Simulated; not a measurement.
**Cu2O (Cuprite): the band gap under zero-point and thermal motion**

Wanted: the zero-point renormalisation and temperature dependence of the gap of Cu2O (Cuprite). The cell was relaxed beforehand at this level; its volume lies 2.6 % under that of the starting entry.

Program: an electronic-structure code. Level of theory: DFT PBEsol, scalar-relativistic, plane waves, PAW. Results are calculated unless marked as measured.

**Measured values to reproduce.**

For Cu2O, cuprite, simple cubic (powder), “Phonons, Nature of Bonding and Their Relation to Anomalous Thermal Expansion Behavior of M2O (M=Au, Ag, Cu)” (2013, arxiv:1311.4701) quotes earlier work: lattice constant a (cubic lattice parameter) 4.268 Å at 293 K [room-temperature value, includes thermal expansion effects]; bulk modulus 112 GPa [literature value, measurement temperature not stated; probably derived from elastic …].

“Importance of surface oxygen vacancies for ultrafast hot carrier relaxation and transport in Cu2O” (2021, arxiv:2103.03167) quotes from earlier work for Cu2O, cuprite (literature value for bulk): band gap (direct band gap, experimental column) 2.17 eV.

“Magneto-absorption spectra of hydrogen-like yellow exciton series in cuprous oxide: excitons in strong magnetic fields” (2018, pmc:5959916) reports for Cu2O, cuprite, by magneto-absorption up to 32 T with exciton level fit (floating-zone single crystal, polished 40 um platelet, [100] orientation, 1.2 K): effective mass (electron, lowest conduction band at Gamma, in m0) 1 m0 [Model-dependent fit of exciton levels in magnetic field; may include polaronic enhancement].

The database entry behind the starting cell differs from later determinations by our own check (0.1 to 0.3 % short, probably kX units), so it need not match the best structure at ambient conditions.

## Step 1: The structure

The structure is cubic, space group Pn-3m (No. 224). The conventional cell has a = 4.222 Å, b = 4.222 Å, c = 4.222 Å, α = 90.00°, β = 90.00°, γ = 90.00°. Nearest to Cu lie 2 O at 1.83 Å. Nearest to O lie 4 Cu at 1.83 Å. Farther neighbours and most contacts between anions are not listed.

## Step 2: Tighter thresholds

The runs that follow take small differences, which need a base closer to rest than an ordinary relaxation gives.

Input file input.yaml:

```yaml
crystal:
  lattice:
    - [4.2223527861, 0.0, 0.0]
    - [0.0, 4.2223527861, 0.0]
    - [0.0, 0.0, 4.2223527861]
  atoms:
    - { symbol: Cu, position: [0.25, 0.25, 0.25] }
    - { symbol: Cu, position: [0.25, 0.75, 0.75] }
    - { symbol: Cu, position: [0.75, 0.75, 0.25] }
    - { symbol: Cu, position: [0.75, 0.25, 0.75] }
    - { symbol: O, position: [0.0, 0.0, 0.0] }
    - { symbol: O, position: [0.5, 0.5, 0.5] }
kpoints:
  mp_grid: { grid: [8, 8, 8] }
hamiltonian:
  xc: pbesol
scf:
  occupations: { method: fixed }
output:
  forces: true
  stress: true
  eigenvalues: true
relax:
  adjacent_minimum: "off"
  f_tol: 0.001
  max_steps: 60
  cell: { stress_tol: 0.01 }
```

Command:

```bash
$ dft run input.yaml --threads 16 --pin off --max-ram 61440MiB --backend cuda --events-out ev --progress --plain --runs-dir out
```

Numbers of over 12 decimals in the logs are rounded to 6 here.

Output:

```text
Engine: dft, aarch64-unknown-linux-gnu
Pseudopotentials: kind: paw
Pseudopotential: Cu, paw, valence charge 19, recommended cutoff 420 eV (normal), Cu.paw
Pseudopotential: O, paw, valence charge 6, recommended cutoff 420 eV (normal), O.paw
Functional definition: PBEsol
  exchange = pbesol_x
  correlation = pbesol_c
concurrent solve slots: 12 of 16 are kept, ahead of what memory takes: no pass of the eigensolver takes more rounds on 12
[...]
Crystal: 6 atoms, lattice volume = 75.277 Å³
Basis set: ecut = 420 eV, 1419 PW (Γ), exchange–correlation on 60×60×60 points (8 copies of the dense FFT grid, shifted against one another)
Bands: 53, of which v1, the nominal top of the filled ones, is band 44 counted from 1 (43 counted from 0)
Symmetry: 48 space group operations
Space group: Pn-3m (ITA 224), of the structure as read, at distance tolerance 4.2e-5 Å
k-points: 35 of 512
Non-local potential: Cu, projectors of the file, l = 0: 3, l = 1: 2, l = 2: 3, l = 3: 1
Non-local potential: O, projectors of the file, l = 0: 2, l = 1: 2, l = 2: 1
PAW form: soft (Blöchl's): semilocal exchange-correlation on the pseudo side does not see the compensation charge
PAW frozen core: Cu, regenerated for the run's functional, and the local potential with it (the file was generated under x = pbe(κ = 0.804, μ = 0.219515), c = pbe(β = 0.066725))
PAW frozen core: O, regenerated for the run's functional, and the local potential with it (the file was generated under x = pbe(κ = 0.804, μ = 0.219515), c = pbe(β = 0.066725))
PAW one-centre angular grid: Cu, 590 points (default); XC on 64 Gauss nodes
PAW one-centre angular grid: O, 110 points (default); XC on 64 Gauss nodes
Initial density: superposition of atomic densities (neutral atoms: chi_scale 0, normalization atom), corrected by the library's trained network
Initial wavefunctions: pseudopotential atomic-orbital guess
[...]
Functional: x = pbesol(κ = 0.804, μ = 0.123457), c = pbesol(β = 0.046)
SCF iter   1: F=—  HF=-27473.994182 eV  |F-HF|=—  |Δ(HF+E_count)|=         —  Δρ=2.02e-2  dr2=2.02e-1  ethr=1.77e-3  ⟨swp⟩=4.9  Hψ=6027  notcnv=0  defer=222
preconditioner: auto → Resta (q_TF=auto, 2.800 Å⁻¹)  ε∞=11.1  [insulator: Δε(μ)=0.555 eV  Ē_g=10.070 eV  n_scr=26 (ndim 8)  ℏωp=32.0 eV  f_vac=0.018  ε∞_Penn≈11.1]
SCF iter   2: F=—  HF=-27473.960873 eV  |F-HF|=—  |Δ(HF+E_count)|=   3.33e-2  Δρ=9.83e-3  dr2=3.76e-2  ethr=2.29e-4  ⟨swp⟩=2.2  Hψ=3178  notcnv=0  defer=229
[...]
SCF iter   8: F=-27473.945841 eV  HF=-27473.945841 eV  |F-HF|=3.33e-9  |Δ(HF+E_count)|=   3.71e-8  Δρ=4.87e-6  dr2=1.56e-8  ethr=1.14e-10  ⟨swp⟩=8.8  Hψ=8790  notcnv=0
SCF 1 converged in 8 iterations: F = -27473.945841 eV  dr2 = 1.56e-8
  greatest PAW one-centre occupation: 1.000 electrons in one spin orbital (limit 2), on the Cu atom at site 2 (counted from 0), in its partial waves of l = 0
relax step   1: F+E_penalty+E_count = -27473.94584087 eV  Δ(F+E_penalty+E_count) = +0.000e0 eV  max|allowed force component| = 2.424e-29 eV/Å  Δτ_max = 0.0000 Å  P = -0.002 GPa  Ω = 75.277 Å³  (8 SCF iters, dr2 threshold 1.00e-7 eV, accepted)
concurrent solve slots: 12 of 16 are kept, ahead of what memory takes: no pass of the eigensolver takes more rounds on 12
[...]
iter 1 solved again at ethr=8.86e-8 eV; its pass at ethr=3.10e-3 eV (dr2=7.80e-5 eV) is discarded
SCF iter   1: F=—  HF=-27473.945288 eV  |F-HF|=—  |Δ(HF+E_count)|=         —  Δρ=5.23e-6  dr2=1.77e-8  ethr=8.86e-8  ⟨swp⟩=3.0  Hψ=10002  notcnv=0  defer=236
eigensolver tolerance schedule: the retry pair's looser diagonalisation over-reported the residual by 4401.08 of it (diagonalisation noise at 0.14 of the residual, at the tolerance the schedule requests for it); recorded, not acted on — ethr = c·dr2/N_el stays at c = 1.0e-1
preconditioner: auto → Resta (q_TF=auto, 2.800 Å⁻¹)  ε∞=10.9  [insulator: Δε(μ)=0.561 eV  Ē_g=10.168 eV  n_scr=26 (ndim 8)  ℏωp=32.0 eV  f_vac=0.015  ε∞_Penn≈10.9]
SCF iter   2: F=—  HF=-27473.945841 eV  |F-HF|=—  |Δ(HF+E_count)|=   5.53e-4  Δρ=5.08e-6  dr2=9.10e-9  ethr=2.01e-11  ⟨swp⟩=2.6  Hψ=3465  notcnv=0  defer=120
SCF iter   3: F=—  HF=-27473.945841 eV  |F-HF|=—  |Δ(HF+E_count)|=  5.09e-10  Δρ=2.32e-6  dr2=3.80e-9  ethr=1.03e-11  ⟨swp⟩=2.0  Hψ=2511  notcnv=0  defer=120
SCF iter   4: F=—  HF=-27473.945841 eV  |F-HF|=—  |Δ(HF+E_count)|=   1.48e-9  Δρ=9.42e-7  dr2=6.10e-10  ethr=4.32e-12  ⟨swp⟩=1.7  Hψ=2348  notcnv=0  defer=120
SCF iter   5: F=—  HF=-27473.945841 eV  |F-HF|=—  |Δ(HF+E_count)|=  2.51e-10  Δρ=2.93e-7  dr2=3.52e-11  ethr=1.00e-12  ⟨swp⟩=2.4  Hψ=2535  notcnv=0  defer=120
SCF iter   6: F=—  HF=-27473.945841 eV  |F-HF|=—  |Δ(HF+E_count)|=  2.18e-11  Δρ=1.10e-7  dr2=6.67e-12  ethr=1.00e-12  ⟨swp⟩=1.0  Hψ=1751  notcnv=0  defer=120
SCF iter   7: F=-27473.945841 eV  HF=-27473.945841 eV  |F-HF|=1.46e-11  |Δ(HF+E_count)|=  3.64e-12  Δρ=6.22e-8  dr2=1.81e-12  ethr=1.00e-12  ⟨swp⟩=9.9  Hψ=8535  notcnv=0
SCF 2 converged in 7 iterations: F = -27473.945841 eV  dr2 = 1.81e-12
  greatest PAW one-centre occupation: 1.000 electrons in one spin orbital (limit 2), on the Cu atom at site 0 (counted from 0), in its partial waves of l = 0
relax step   2: F+E_penalty+E_count = -27473.94584088 eV  Δ(F+E_penalty+E_count) = -6.883e-9 eV  max|allowed force component| = 7.710e-19 eV/Å  Δτ_max = 0.0000 Å  P = -0.002 GPa  Ω = 75.277 Å³  stress off target by 1.81e-3 GPa  SCF on the basis re-selected at this cell (its energy is not comparable with the rows above)  (7 SCF iters)
basis re-selected at this cell: Δ(F+E_penalty+E_count) = -6.883e-9 eV, ΔP = +0.000 GPa vs the last step (what re-selecting the basis moved, of the pressure what is left beyond the Pulay correction that the steps carried, after the strain that the cell walked since its last selection, with what the two solves' SCF thresholds leave and, on support functions, any second-order correction that the steps lacked; it is no m [...]
SCF converged after 7 iterations
Free energy (F): -27473.945841 eV
Harris-Foulkes:  -27473.945841 eV  (|F-HF|=1.46e-11)
Internal energy: -27473.945841 eV  (E = F + TS)
E sigma→0 (E₀):  -27473.945841 eV
Fermi energy:    11.297741 eV
--- Per-component energies (eV) ---
  E_band       = -1807.683453
  E_kinetic    = 1545.050505
  E_local      = -19546.506878  (includes V_loc(G=0)·N_el)
  E_nonlocal   = 1682.988234
  E_hartree    = 8520.621118
  E_xc         = -494.751553
  E_vxc        = -639.277219  (∫ρ·V_xc dr)
  E_paw        = -6822.763820  (= ΣΔE_a)
  E_vpaw       = -1891.186191  (= ΣTr[D̂ρ^β])
  E_aug_tail   = 0.005708  (compensation charges beyond the density's cutoff)
  E_ewald      = -12359.484539
  E_core_change = 0.895385  (= ΣΔE_core)
  E_smearing   = -0.000000  (= −TS)
  E_closure    = 0.000000  (closes the sum)
  Σ components = -27473.945841   (vs F -27473.945841, Δ=0.00e0)
--- Forces (eV/Å), atoms counted from 1 ---
  atom   1  Cu     0.00000000    -0.00000000     0.00000000
  atom   2  Cu     0.00000000    -0.00000000    -0.00000000
  atom   3  Cu     0.00000000    -0.00000000    -0.00000000
  atom   4  Cu     0.00000000    -0.00000000     0.00000000
  atom   5  O     -0.00000000    -0.00000000     0.00000000
  atom   6  O     -0.00000000    -0.00000000     0.00000000
  max |Σ_I F_I| component: 2.31e-18 eV/Å
--- Stress (GPa, compression-positive) ---
       -0.001808       0.000000       0.000000
        0.000000      -0.001808       0.000000
        0.000000       0.000000      -0.001808
  P = ⅓ Tr σ = -0.0018 GPa (-0.018 kbar)
--- Band table (eV; the first three rows and the last of 35) ---
  k-point 0: bands = [... 40 lower, 9.6858, 11.2977, 11.2977, 11.2977, 11.8584, 12.3512, 12.3512, 19.3243, ... 5 higher]
  k-point 1: bands = [... 40 lower, 9.6694, 10.6447, 11.2568, 11.2568, 11.9956, 12.6194, 13.0543, 18.9751, ... 5 higher]
  k-point 2: bands = [... 40 lower, 9.6869, 9.8390, 11.1396, 11.1396, 12.3876, 13.3110, 13.8532, 18.2563, ... 5 higher]
  k-point 34: bands = [... 40 lower, 10.2644, 10.7084, 10.7084, 10.7084, 13.6240, 13.6240, 13.6240, 16.2318, ... 5 higher]
--- Relaxed structure (1 steps of the walk, 1 accepted, 1 SCFs on fresh bases) ---
  F+E_penalty+E_count = -27473.94584088 eV   max|allowed force component| = 7.710e-19 eV/Å   (the final SCF, on the basis selected at the relaxed cell)
  cell:  # Å, volume = 75.2772 Å³
    - [4.2223527861, 0.0, 0.0]
    - [0.0, 4.2223527861, 0.0]
    - [0.0, 0.0, 4.2223527861]
  atoms:
    - { symbol: Cu, position: [0.25, 0.25, 0.25] }
    - { symbol: Cu, position: [0.25, 0.75, 0.75] }
    - { symbol: Cu, position: [0.75, 0.75, 0.25] }
    - { symbol: Cu, position: [0.75, 0.25, 0.75] }
    - { symbol: O, position: [0.0, 0.0, 0.0] }
    - { symbol: O, position: [0.5, 0.5, 0.5] }
```

Run time: 3 s. Hardware: 1 × NVIDIA GB200 with 16 threads of Arm Neoverse V2, shared host; peak memory 1.1 GiB.

Little changed from the start: no atom moved by 0.005 Å and no cell edge by 0.1 %.

This step gave:

* free energy: -27473.9458 eV
* pressure: -0.001808 GPa
* energy per atom: -4578.9910 eV
* volume per atom: 12.55 Å³
* VBM k: 0, 0, 0
* CBM k: 0, 0, 0
* gap on the ground-state mesh: 0.5607 eV
* direct gap on the ground-state mesh: 0.5607 eV

## Step 3: Curvature at the band edges

Central differences along 13 directions give the curvature at each extremum. Two step lengths are used, which the caption names.

input.yaml, the sections that differ from step 2:

```yaml
scf:
  occupations: { method: gaussian, width: 0.01 }
  n_extra_bands: 12
output:
  eigenvalues: true
  eigenstates:
    kpoints:
      - [0.0, 0.0, 0.0]
      - [0.005376067, 0.0, 0.0]
      - [0.0, 0.005376067, 0.0]
      - [0.0, 0.0, 0.005376067]
      - [0.003801453, 0.003801453, 0.0]
      - [0.003801453, -0.003801453, 0.0]
      - [0.003801453, 0.0, 0.003801453]
      - [0.003801453, 0.0, -0.003801453]
      [... 151 more points cut here ...]
checkpoint:
  read: start.run
  write: ck
  compress: false
  write_wavefunctions: false
  write_every: 100000
# crystal, kpoints, hamiltonian: as in step 2
# relax: removed
```

Output:

```text
Warning: checkpoint.read: basis.xc_grid differs: saved 2, current 1 (points along each axis for each point of the dense box; where the key is left out runs that use forces, runs that use the stress, dielectric runs by a finite field, finite-displacement phonons, runs of phonons.displacement_patterns under a GGA or a meta-GGA, phonons by method: dfpt, dielectric runs by the response, runs on support functions, runs on [...]
[...]
device memory: the entry about to start is reckoned to put 8.2 GiB on a device that reports 182.5 GiB free
GPU FFT provider: cuFFT
GPU libraries: cuBLAS 13.8.1, cuFFT 12.4.0, cuSOLVER 12.3.2
GPU matrix products: emulated (plane waves: as basis.precision tells), large ones in fixed point in workspaces of 1.00 GiB
Crystal: 6 atoms, lattice volume = 75.277 Å³
Basis set: ecut = 420 eV, 1419 PW (Γ)
Bands: 56, of which v1, the nominal top of the filled ones, is band 44 counted from 1 (43 counted from 0)
Symmetry: 48 space group operations
[...]
k-points: 35 of 512
[...]
GPU buffer pool allocated for 27000 grid points (all kernels)
GPU transforms: local potential and band sums: pruned to the plane-wave sphere, on 30×30×30
[...]
SCF iter   2: F=-27473.945846 eV  HF=-27473.945846 eV  |F-HF|=5.09e-11  |Δ(HF+E_count)|=   2.19e-8  Δρ=3.77e-7  dr2=6.95e-11  ethr=1.00e-12  ⟨swp⟩=5.3  Hψ=6959  notcnv=0
SCF 1 converged in 2 iterations: F = -27473.945846 eV  dr2 = 6.95e-11
[...]
NSCF: frozen V_eff on 159 k-points, pencils in batches of 32, up to order 252
SCF converged after 2 iterations
Free energy (F): -27473.945846 eV
[...]
Internal energy: -27473.945846 eV  (E = F + TS)
E sigma→0 (E₀):  -27473.945846 eV
Fermi energy:    11.578175 eV
[...]
--- Band table (eV; the first three rows and the last of 35) ---
  k-point 0: bands = [... 40 lower, 9.6858, 11.2977, 11.2977, 11.2977, 11.8584, 12.3512, 12.3512, 19.3243, ... 8 higher]
  k-point 1: bands = [... 40 lower, 9.6694, 10.6447, 11.2568, 11.2568, 11.9956, 12.6194, 13.0543, 18.9751, ... 8 higher]
  k-point 2: bands = [... 40 lower, 9.6869, 9.8390, 11.1396, 11.1396, 12.3876, 13.3110, 13.8532, 18.2563, ... 8 higher]
  k-point 34: bands = [... 40 lower, 10.2644, 10.7084, 10.7084, 10.7084, 13.6240, 13.6240, 13.6240, 16.2318, ... 8 higher]
```

The job ended after 2.5 s (1 × NVIDIA GB200 with 16 threads; peak memory 1.1 GiB).

This step gave:

| Item | Value |
| --- | --- |
| gap | 0.5607 eV |
| least direct gap at the extrema | 0.5607 eV |

Principal masses from central differences at 0.008 and 0.03 1/Å; none where several bands meet, where no mass tensor could be fitted or where the gap at the point is too small for a parabola. Band extrema:

| band | point | k1 | k2 | k3 | valleys in the zone | degeneracy | E - E_VBM (eV) | direct gap there (eV) | m1 (m_e) | m2 (m_e) | m3 (m_e) | DOS mass of one valley (m_e) | conductivity mass (m_e) | non-parabolicity (1/eV) |
| --- | --- | --- | --- | --- | --- | --- | --- | --- | --- | --- | --- | --- | --- | --- |
| conduction | (0,0,0) | 0 | 0 | 0 | 1 | 1 | 0.5607 | 0.5607 | 0.954 | 0.954 | 0.954 | 0.954 | 0.954 | - |
| valence | (0,0,0) | 0 | 0 | 0 | 1 | 3 | 0 | 0.5607 | - | - | - | - | - | - |
| valence | (-0.5,-0.5,-0.5) | -0.5 | -0.5 | -0.5 | 1 | 3 | -0.5893 | 2.916 | - | - | - | - | - | - |

Cartesian directions of the cell. Directional masses, by row:

| band | point | branch from the edge | offset from the edge (eV) | m along 100 (m_e) | m along 010 (m_e) | m along 001 (m_e) | m along 110 (m_e) | m along 101 (m_e) | m along 011 (m_e) | m along 111 (m_e) |
| --- | --- | --- | --- | --- | --- | --- | --- | --- | --- | --- |
| conduction | (0,0,0) | 1 | 0 | 0.951 | 0.951 | 0.951 | 0.953 | 0.953 | 0.953 | 0.957 |
| valence | (0,0,0) | 1 | 0 | 3.18 | 3.18 | 3.18 | 3.18 | 3.18 | 3.18 | 2.97 |
| valence | (0,0,0) | 2 | 0 | 3.18 | 3.18 | 3.18 | 0.411 | 0.411 | 0.411 | 0.222 |
| valence | (0,0,0) | 3 | 0 | 0.115 | 0.115 | 0.115 | 0.152 | 0.152 | 0.152 | 0.222 |
| valence | (-0.5,-0.5,-0.5) | 1 | 0 | 13.9 | 13.9 | 13.9 | 18.1 | 18.1 | 18.1 | 2.23 |
| valence | (-0.5,-0.5,-0.5) | 2 | 0 | 0.81 | 0.81 | 0.81 | 0.809 | 0.809 | 0.809 | 2.23 |
| valence | (-0.5,-0.5,-0.5) | 3 | 0 | 0.81 | 0.81 | 0.81 | 0.8 | 0.8 | 0.8 | 0.606 |

The refined gap is 0.561 eV, within a few meV of the value on the ground-state mesh. The valence top is threefold here, which spin–orbit coupling would split.

[end of part 1 of 5]

[Launcher and loader lines and one remark on files are left out of these logs.]

[Logs are printed without paths, hosts, clocks, repeated set-up lines and the standing remarks that a program may print on its own settings, such as how far it seeks lower states.]

[Hosts, paths, dates, database ids (printed as entryN), source tags and the programs' standing remarks are cut or masked in the printed files.]
